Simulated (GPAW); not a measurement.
**Bands by layer and vacuum level of monolayer SnO**

Aim: the bands that angle-resolved photoemission would see on monolayer SnO, and the vacuum level. Spin–orbit coupling is left out of the bands unless a step names it.

Main program and level: GPAW 26.7.0; DFT, PBEsol, PAW datasets of GPAW, plane waves, scalar-relativistic.

## (1) Starting point

The cell holds 4 atoms: 2 Sn and 2 O. Its edges and angles: a = 3.799 Å, b = 3.799 Å, c = 17.736 Å, α = 90.0°, β = 90.0°, γ = 82.3°. It derives from SnO. How the cell was made: sheets cut from a layered crystal; 1 sheet. Regions: L1, 1 atom (1 Sn); L2, 2 atoms (2 O); L3, 1 atom (1 Sn). Vacuum lies along c.

As a file:

```xyz
4
Lattice="3.7986 0.0000 0.0000 0.5080 3.7645 0.0000 0.0000 0.0000 17.7355" Properties=species:S:1:pos:R:3
Sn    0.0000    0.0000   10.2355
O     3.8223    2.1458    8.9011
O     2.6376    3.5010    8.9011
Sn    2.4074    2.1044    7.5000
```

## (2) Relaxation

The cut or typed positions aren't at rest, and spectra shift with geometry, so the relaxation comes first.

run.py reads:

```python
import json
import numpy as np
from ase import Atoms
from ase.parallel import paropen
from gpaw import GPAW, PW, FermiDirac, Mixer, MixerDif, setup_paths
from ase.constraints import FixAtoms
from ase.optimize import BFGS

setup_paths.insert(0, '.')
atoms = Atoms(['Sn', 'O', 'O', 'Sn'],
              cell=[[3.798631, -0.0, 0.0], [0.507972, 3.764514, 0.0], [0.0, 0.0, 17.73552]],
              scaled_positions=[[0.0, 0.0, 0.57712], [0.93, 0.57, 0.501881], [0.57, 0.93, 0.501881], [0.559, 0.559, 0.42288]],
              pbc=(True, True, True))
params = dict(mode=PW(500),
              xc='PBEsol',
              kpts={'size': (6, 6, 1), 'gamma': True},
              occupations=FermiDirac(0.02),
              nbands=-8,
              maxiter=200,
              txt='gs.txt',
              mixer=Mixer(0.05, 8, 80))
atoms.calc = calc = GPAW(**params)
opt = BFGS(atoms, trajectory='relax.traj', logfile='relax.log')
done = opt.run(fmax=0.03, steps=45)
atoms.get_potential_energy()
ef = calc.get_fermi_level()
nk, ns = len(calc.get_ibz_k_points()), calc.get_number_of_spins()
out = dict(free=atoms.get_potential_energy(force_consistent=True), ef=ef, nel=calc.get_number_of_electrons(), cell=atoms.cell[:], frac=atoms.get_scaled_positions(wrap=False),
           eig=[[calc.get_eigenvalues(k, s) for k in range(nk)] for s in range(ns)], forces=atoms.get_forces(apply_constraint=False), done=bool(done))
out['v'] = calc.get_electrostatic_potential().mean(axis=(0, 1))
with paropen('out.json', 'w') as f:
    json.dump(out, f, default=lambda a: a.tolist())
```

On the command line:

```bash
$ gpaw-setup -f PBEsol Sn > setup.log
$ gpaw-setup -f PBEsol O > setup.log
$ OMP_NUM_THREADS=1 mpirun -n 4 gpaw python run.py > run.log
```

Numbers of over 12 decimals in the logs are rounded to 6 here.

What it wrote:

```text
__  _  _
 | _ |_)|_||  |
 |__||  | ||/\| - 26.7.0

units:  Angstrom and eV
cores:  4
OpenMP: True

Versions:

Paths:

Git-hashes:

OMP_NUM_THREADS: 1

Environment variables:
  GPAW_CPUPY:          False
  GPAW_DEBUG:          False
  GPAW_MPI_BACKEND:    cgpaw
  GPAW_MPI_OPTIONS:    None
  GPAW_NO_C_EXTENSION: False
  GPAW_NO_GPU_MPI:     False
  GPAW_TRACE:          False
  GPAW_USE_GPUS:       False

Input parameters:
  mode=PW(ecut=500.0),
  kpts=MonkhorstPack(size=(6, 6, 1), gamma=True),
  maxiter=200,
  mixer=Pulay(name='pulay', nmaxold=8, beta=0.05, weight=80, sigma=0.015, g_ss=None),
  nbands=-8,
  occupations=Occupations(name='fermi-dirac', width=0.02, fixmagmom=False),
  xc=XC(name='PBEsol')

Diagonalizing LCAO Hamiltonian
Converting LCAO to pw mode

                O
       Sn         O

              Sn

Atoms  # Å, Bohr magnetons
|   | symbol |        x |        y |         z |    initial magnetic moments |
|---|--------|----------|----------|-----------|-----------------------------|
| 0 |     Sn | 0.000000 | 0.000000 | 10.235523 | ( 0.0000,  0.0000,  0.0000) |
| 1 |      O | 3.822271 | 2.145773 |  8.901121 | ( 0.0000,  0.0000,  0.0000) |
| 2 |      O | 2.637634 | 3.500998 |  8.901121 | ( 0.0000,  0.0000,  0.0000) |
| 3 |     Sn | 2.407391 | 2.104363 |  7.499997 | ( 0.0000,  0.0000,  0.0000) |

Unit cell  # Å
| periodic |        x |         y |         z |   lengths |    angles |
|----------|----------|-----------|-----------|-----------|-----------|
|      yes | 3.798631 | -0.000000 |  0.000000 |  3.798631 | 90.000000 |
|      yes | 0.507972 |  3.764514 |  0.000000 |  3.798631 | 90.000000 |
|      yes | 0.000000 |  0.000000 | 17.735520 | 17.735520 | 82.315101 |

Number of symmetries: 1
Symmetry operations  # r_c * U_cc + t_c -> r_c
|   | kind |            matrix            |
|---|------|------------------------------|
| 0 |  E   |  1, 0, 0,  0, 1, 0,  0, 0, 1 |

BZ-sampling:
  Number of BZ points: 36
  Number of IBZ points: 20

  Monkhorst-Pack size: [6, 6, 1]
  Monkhorst-Pack shift: [0.083333, 0.083333, 0.0]

K-points  # in reciprocal-cell coordinates
|     |                                coordinates |     weight |
|-----|--------------------------------------------|------------|
|   0 | (  0.00000000,   0.00000000,   0.00000000) | 0.02777778 |
|   1 | (  0.00000000,   0.16666667,   0.00000000) | 0.05555556 |
|   2 | (  0.00000000,   0.33333333,   0.00000000) | 0.05555556 |
|   3 | (  0.00000000,   0.50000000,   0.00000000) | 0.02777778 |
|   4 | (  0.16666667,  -0.33333333,   0.00000000) | 0.05555556 |
|   5 | (  0.16666667,  -0.16666667,   0.00000000) | 0.05555556 |
|   6 | (  0.16666667,   0.00000000,   0.00000000) | 0.05555556 |
|   7 | (  0.16666667,   0.16666667,   0.00000000) | 0.05555556 |
|   8 | (  0.16666667,   0.33333333,   0.00000000) | 0.05555556 |
|   9 | (  0.16666667,   0.50000000,   0.00000000) | 0.05555556 |
| ... |                                            |            |
|  19 | (  0.50000000,   0.50000000,   0.00000000) | 0.02777778 |

Plane wave coefficients: 6493
Cutoff: 500.0 eV

Spin-components: 1 (collinear spins)
Bands:           28
Projectors:      22
Spin-degeneracy: 2
Datatype:        complex128

  Storage: CPU
  Wave functions: 57_514_240 bytes (14_378_560 per core)
  Projectors: 49_297_920 bytes (12_324_480 per core)

Parallelization:
  kpt:    4
  domain: 1
  band:   1

Density:
  Valence electrons: 40.0
  Components: 1
  Grid points: [20 20 96]
  Charge: 0.0  # |e|

Potential:
  Grid points: [20 20 96]

species:
  Sn:
    name:    Tin
    Z:       50.0
    valence: 14
    core:    36
    charge:  0.0  # [|e|]
    compensation charges:
      type: gauss
      rc: 0.38  # [Å]
      lmax: 2
    cutoffs:
      filter: 2.23  # [Å]
      core: 2.35  # [Å]
    projectors
    | kind |    occ | energy [eV] | rcut [Å] |
    |------|--------|-------------|----------|
    |   5s |  2.000 |     -10.584 |    1.201 |
    |   5p |  2.000 |      -3.711 |    1.270 |
    |   4d | 10.000 |     -25.798 |    1.185 |
    |    s |        |      16.628 |    1.201 |
    |    p |        |      23.501 |    1.270 |
    |    d |        |       1.413 |    1.185 |

    Using partial waves for Sn as LCAO basis

  O:
    name:    Oxygen
    Z:       8.0
    valence: 6
    core:    2
    charge:  0.0  # [|e|]
    compensation charges:
      type: gauss
      rc: 0.21  # [Å]
      lmax: 2
    cutoffs:
      filter: 1.17  # [Å]
      core: 0.83  # [Å]
    projectors
    | kind |    occ | energy [eV] | rcut [Å] |
    |------|--------|-------------|----------|
    |   2s |  2.000 |     -23.808 |    0.688 |
    |   2p |  4.000 |      -8.972 |    0.598 |
    |    s |        |       3.404 |    0.688 |
    |    p |        |      18.239 |    0.598 |
    |    d |        |       0.000 |    0.619 |

    Using partial waves for O as LCAO basis

Reference energy: -339939.740564  # eV

eigensolver:
  PPCG
  Converge bands: occupied
  niter=2

density mixing:
  Pulay-Mixer
  Linear mixing parameters: 0.05
  Old densities: 8
  Fourier metric: weight=80, sigma=0.015

occupation numbers:
  Fermi-Dirac:
    width: 0.0200  # eV

poisson solver:
  ecut: 4000.0  # eV

xc functional:
  name: PBEsol with 2 nearest neighbor stencil

Initialization done in: 2.841 s

convergence criteria:
- Maximum [total energy] change in last 3 cyles: 0.0005 eV / valence electron
- Maximum integral of absolute [dens]ity change: 0.0001 electrons / valence electron
- Maximum integral of absolute [eigenst]ate change: 4e-08 eV^2 / valence electron
maximum number of iterations: 200

SCF iterations
|iter     |     time |      energy | eigst |  dens |
|---------|----------|-------------|-------|-------|
|iter:   1|       0s |  -24.381007 | +0.07 |       |
|iter:   2|       1s |  -22.805620 | -1.15 | -0.97 |
|iter:   3|       2s |  -20.431565 | -0.51 | -1.03 |
|iter:   4|       3s |  -20.401262 | -1.40 | -1.35 |
|iter:   5|       4s |  -20.196422 | -1.97 | -1.33 |
|iter:   6|       5s |  -20.201648 | -2.59 | -1.59 |
|iter:   7|       5s |  -20.143878 | -3.09 | -1.72 |
|iter:   8|       6s |  -20.118146 | -3.10 | -1.93 |
|iter:   9|       7s |  -20.113238 | -3.66 | -2.22 |
|iter:  10|       8s |  -20.110882c| -4.25 | -2.49 |
|iter:  11|       9s |  -20.110355c| -5.03 | -2.68 |
|iter:  12|      10s |  -20.110353c| -4.17 | -2.80 |
|iter:  13|      11s |  -20.110126c| -5.26 | -2.89 |
|iter:  14|      12s |  -20.110117c| -5.46 | -3.24 |
|iter:  15|      13s |  -20.110116c| -7.45c| -3.88 |
|iter:  16|      14s |  -20.110138c| -6.54 | -3.88 |
|iter:  17|      15s |  -20.110129c| -7.35 | -4.16c|
[...]
|iter:   4|     133s |  -23.610909c| -7.22 | -4.10c|
|iter:   5|     134s |  -23.610909c| -7.08 | -4.17c|
|iter:   6|     135s |  -23.610909c| -8.35c| -4.46c|

Converged in 6 steps
SCF loop duration: 4.634 s (0.772 s/step)
Energy contributions relative to reference atoms: (reference = -339939.740564)

Energy contributions:
  Kinetic:          26.854021
  Coulomb:         -25.657997
  Zero:             -0.139510
  External:          0.000000
  Xc:              -24.667423
  Entropy:          -0.000000
  Spinorbit:         0.000000
  ----------------------------
  Free energy:     -23.610909
  Extrapolated:    -23.610909

dipole moment: (-24.465996, -21.386367, 0.003307)  # |e|*Ang

Fermi level: -0.470
Eigenvalues  # (at kpt = [0.000, 0.000, 0.000])
| band index |      eig [eV] | occ [0-2] |
|------------|---------------|-----------|
[...]
|        ... |               |           |
[...]
Gap: 2.515 eV
Transition (v -> c):
  (s=0, k=5, n=19, [0.17, -0.17, 0.00]) -> (s=0, k=10, n=20, [0.33, -0.33, 0.00])
Direct/indirect transitions are different
Direct gap: 2.579 eV
Transition at: (s=0, k=10, n=19, [0.33, -0.33, 0.00])

Forces  # eV/Ang
|        x |        y |        z |
|----------|----------|----------|
[...]
Force computation time: 0.131  # s

                O
       Sn
                   O
              Sn

Atoms  # Å, Bohr magnetons
|   | symbol |        x |        y |         z |    initial magnetic moments |
|---|--------|----------|----------|-----------|-----------------------------|
| 0 |     Sn | 0.060751 | 0.053104 | 10.050039 | ( 0.0000,  0.0000,  0.0000) |
| 1 |      O | 4.114383 | 1.936631 |  8.876996 | ( 0.0000,  0.0000,  0.0000) |
| 2 |      O | 2.469433 | 3.818454 |  8.876996 | ( 0.0000,  0.0000,  0.0000) |
| 3 |     Sn | 2.216715 | 1.937688 |  7.707518 | ( 0.0000,  0.0000,  0.0000) |

Unit cell  # Å
| periodic |        x |         y |         z |   lengths |    angles |
|----------|----------|-----------|-----------|-----------|-----------|
|      yes | 3.798631 | -0.000000 |  0.000000 |  3.798631 | 90.000000 |
|      yes | 0.507972 |  3.764514 |  0.000000 |  3.798631 | 90.000000 |
|      yes | 0.000000 |  0.000000 | 17.735520 | 17.735520 | 82.315101 |

Initialization done in: 0.225 s

convergence criteria:
- Maximum [total energy] change in last 3 cyles: 0.0005 eV / valence electron
- Maximum integral of absolute [dens]ity change: 0.0001 electrons / valence electron
- Maximum integral of absolute [eigenst]ate change: 4e-08 eV^2 / valence electron
maximum number of iterations: 200

SCF iterations
|iter     |     time |      energy | eigst |  dens |
|---------|----------|-------------|-------|-------|
|iter:   1|     136s |  -23.611103c| -4.14 |       |
|iter:   2|     137s |  -23.611095c| -5.98 | -3.53 |
|iter:   3|     137s |  -23.611068c| -5.47 | -3.58 |
|iter:   4|     138s |  -23.611066c| -7.20 | -3.95 |
|iter:   5|     139s |  -23.611063c| -6.57 | -4.04c|
|iter:   6|     140s |  -23.611063c| -7.72c| -4.60c|

Converged in 6 steps
SCF loop duration: 4.636 s (0.773 s/step)
Energy contributions relative to reference atoms: (reference = -339939.740564)

Energy contributions:
  Kinetic:          26.907045
  Coulomb:         -25.700255
  Zero:             -0.139898
  External:          0.000000
  Xc:              -24.677955
  Entropy:          -0.000000
  Spinorbit:         0.000000
  ----------------------------
  Free energy:     -23.611063
  Extrapolated:    -23.611063

dipole moment: (-24.479564, -21.398227, 0.001676)  # |e|*Ang

Fermi level: -0.470
Eigenvalues  # (at kpt = [0.000, 0.000, 0.000])
| band index |      eig [eV] | occ [0-2] |
|------------|---------------|-----------|
[...]
|        ... |               |           |
[...]
Gap: 2.515 eV
Transition (v -> c):
  (s=0, k=5, n=19, [0.17, -0.17, 0.00]) -> (s=0, k=10, n=20, [0.33, -0.33, 0.00])
Direct/indirect transitions are different
Direct gap: 2.579 eV
Transition at: (s=0, k=10, n=19, [0.33, -0.33, 0.00])

Forces  # eV/Ang
|        x |        y |        z |
|----------|----------|----------|
|  0.00236 |  0.00206 | -0.03654 |  # Sn   0
|  0.00215 | -0.01252 |  0.01031 |  # O    1
| -0.01212 |  0.00381 |  0.01031 |  # O    2
| -0.00791 | -0.00692 | -0.00920 |  # Sn   3

Force computation time: 0.132  # s

                O
       Sn
                   O
              Sn

Atoms  # Å, Bohr magnetons
|   | symbol |        x |        y |         z |    initial magnetic moments |
|---|--------|----------|----------|-----------|-----------------------------|
| 0 |     Sn | 0.062953 | 0.055029 | 10.048002 | ( 0.0000,  0.0000,  0.0000) |
| 1 |      O | 4.113444 | 1.935989 |  8.877153 | ( 0.0000,  0.0000,  0.0000) |
| 2 |      O | 2.468671 | 3.817609 |  8.877153 | ( 0.0000,  0.0000,  0.0000) |
| 3 |     Sn | 2.215037 | 1.936222 |  7.707330 | ( 0.0000,  0.0000,  0.0000) |

Unit cell  # Å
| periodic |        x |         y |         z |   lengths |    angles |
|----------|----------|-----------|-----------|-----------|-----------|
|      yes | 3.798631 | -0.000000 |  0.000000 |  3.798631 | 90.000000 |
|      yes | 0.507972 |  3.764514 |  0.000000 |  3.798631 | 90.000000 |
|      yes | 0.000000 |  0.000000 | 17.735520 | 17.735520 | 82.315101 |

Initialization done in: 0.223 s

convergence criteria:
- Maximum [total energy] change in last 3 cyles: 0.0005 eV / valence electron
- Maximum integral of absolute [dens]ity change: 0.0001 electrons / valence electron
- Maximum integral of absolute [eigenst]ate change: 4e-08 eV^2 / valence electron
maximum number of iterations: 200

SCF iterations
|iter     |     time |      energy | eigst |  dens |
|---------|----------|-------------|-------|-------|
|iter:   1|     141s |  -23.611162c| -4.01 |       |
|iter:   2|     142s |  -23.611155c| -5.84 | -3.52 |
|iter:   3|     142s |  -23.611126c| -5.45 | -3.56 |
|iter:   4|     143s |  -23.611124c| -6.93 | -3.94 |
|iter:   5|     144s |  -23.611122c| -6.61 | -4.07c|
|iter:   6|     145s |  -23.611122c| -7.98c| -4.50c|

Converged in 6 steps
SCF loop duration: 5.048 s (0.841 s/step)
Energy contributions relative to reference atoms: (reference = -339939.740564)

Energy contributions:
  Kinetic:          27.013501
  Coulomb:         -25.785279
  Zero:             -0.140552
  External:          0.000000
  Xc:              -24.698792
  Entropy:          -0.000000
  Spinorbit:         0.000000
  ----------------------------
  Free energy:     -23.611122
  Extrapolated:    -23.611122

dipole moment: (-24.474167, -21.393509, -0.000039)  # |e|*Ang

Fermi level: -0.470
Eigenvalues  # (at kpt = [0.000, 0.000, 0.000])
| band index |      eig [eV] | occ [0-2] |
|------------|---------------|-----------|
[...]
|        ... |               |           |
[...]
|         20 |         0.446 |     0.000 |
|         21 |         0.689 |     0.000 |
|         22 |         2.822 |     0.000 |
|         23 |         2.905 |     0.000 |
|         24 |         3.028 |     0.000 |
|         25 |         3.612 |     0.000 |
|         26 |         4.106 |     0.000 |
|         27 |         4.834 |     0.000 |

Gap: 2.514 eV
Transition (v -> c):
  (s=0, k=5, n=19, [0.17, -0.17, 0.00]) -> (s=0, k=10, n=20, [0.33, -0.33, 0.00])
Direct/indirect transitions are different
Direct gap: 2.578 eV
Transition at: (s=0, k=10, n=19, [0.33, -0.33, 0.00])

Forces  # eV/Ang
|        x |        y |        z |
|----------|----------|----------|
| -0.00863 | -0.00754 | -0.00235 |  # Sn   0
|  0.00335 | -0.00584 | -0.00575 |  # O    1
| -0.00534 |  0.00410 | -0.00575 |  # O    2
| -0.00072 | -0.00063 | -0.01112 |  # Sn   3

Force computation time: 0.133  # s

timing:  # [seconds]
  Total:  148.911  # ━━━━━━━━━━━━━━━━━━━━━━━━━━━━━━━━━━━━━━━━━━━━━━━━━━━━━━━━
  Init:     2.490  # ━
  SCF:    139.111  # ━━━━━━━━━━━━━━━━━━━━━━━━━━━━━━━━━━━━━━━━━━━━━━━━━━━━╸
  Forces:   2.477  # ━
  Move:     4.084  # ━╸

Max RSS: 258.359  # MiB
```

It took 2.5 min on 4 MPI ranks of Intel Xeon Platinum 8488C (Sapphire Rapids), shared host.

The steps of the relaxation:

```tsv
step	energy less that of the first step (eV)	largest force (eV/Å)
1	0.0000	8.8809
2	-1.8428	4.8432
3	-3.1341	2.1807
4	-3.3205	1.5389
5	-3.3748	1.0056
6	-3.4256	0.6362
7	-3.4448	0.7197
8	-3.4654	0.6666
9	-3.4808	0.4931
10	-3.4933	0.2389
11	-3.4981	0.1859
12	-3.4993	0.1104
13	-3.4998	0.0762
14	-3.5002	0.0710
15	-3.5005	0.0825
16	-3.5008	0.0663
17	-3.5009	0.0367
18	-3.5010	0.0117
```

The atoms that moved most (Å):

```tsv
atom	dx	dy	dz	length
O2	0.291	-0.210	-0.024	0.360
O3	-0.169	0.317	-0.024	0.360
Sn4	-0.192	-0.168	0.207	0.329
Sn1	0.063	0.055	-0.188	0.205
```

The relaxed structure:

```xyz
4
Lattice="3.7986 0.0000 0.0000 0.5080 3.7645 0.0000 0.0000 0.0000 17.7355" Properties=species:S:1:pos:R:3
Sn    0.0630    0.0550   10.0480
O     4.1134    1.9360    8.8772
O     2.4687    3.8176    8.8772
Sn    2.2150    1.9362    7.7073
```

This step gave:

| Property | Result |
| --- | --- |
| free energy | -23.61 eV |
| Fermi energy | -0.4701 eV |
| gap on the k-mesh | 2.514 eV |
| ionisation potential, upper face | 5.415 eV |
| upper vacuum level less the lowest empty level (Kohn–Sham affinity) | 2.901 eV |
| ionisation potential, lower face | 5.415 eV |

The relaxation ends 875 meV an atom lower, with a reported largest force of 0.012 eV/Å.

(Continued in part 2 of 2.)

[Logs are printed without paths, hosts, clocks, repeated set-up lines and the standing remarks that a program may print on its own settings, such as how far it seeks lower states.]

[Hosts, paths, dates, database ids (printed as entryN), source tags and the programs' standing remarks are cut or masked in the printed files.]

[Maps of the electrostatic potential energy from the unnamed code leave out the sawtooth potential of an applied field or a dipole correction, so their vacuum need not be flat; work functions include it.]
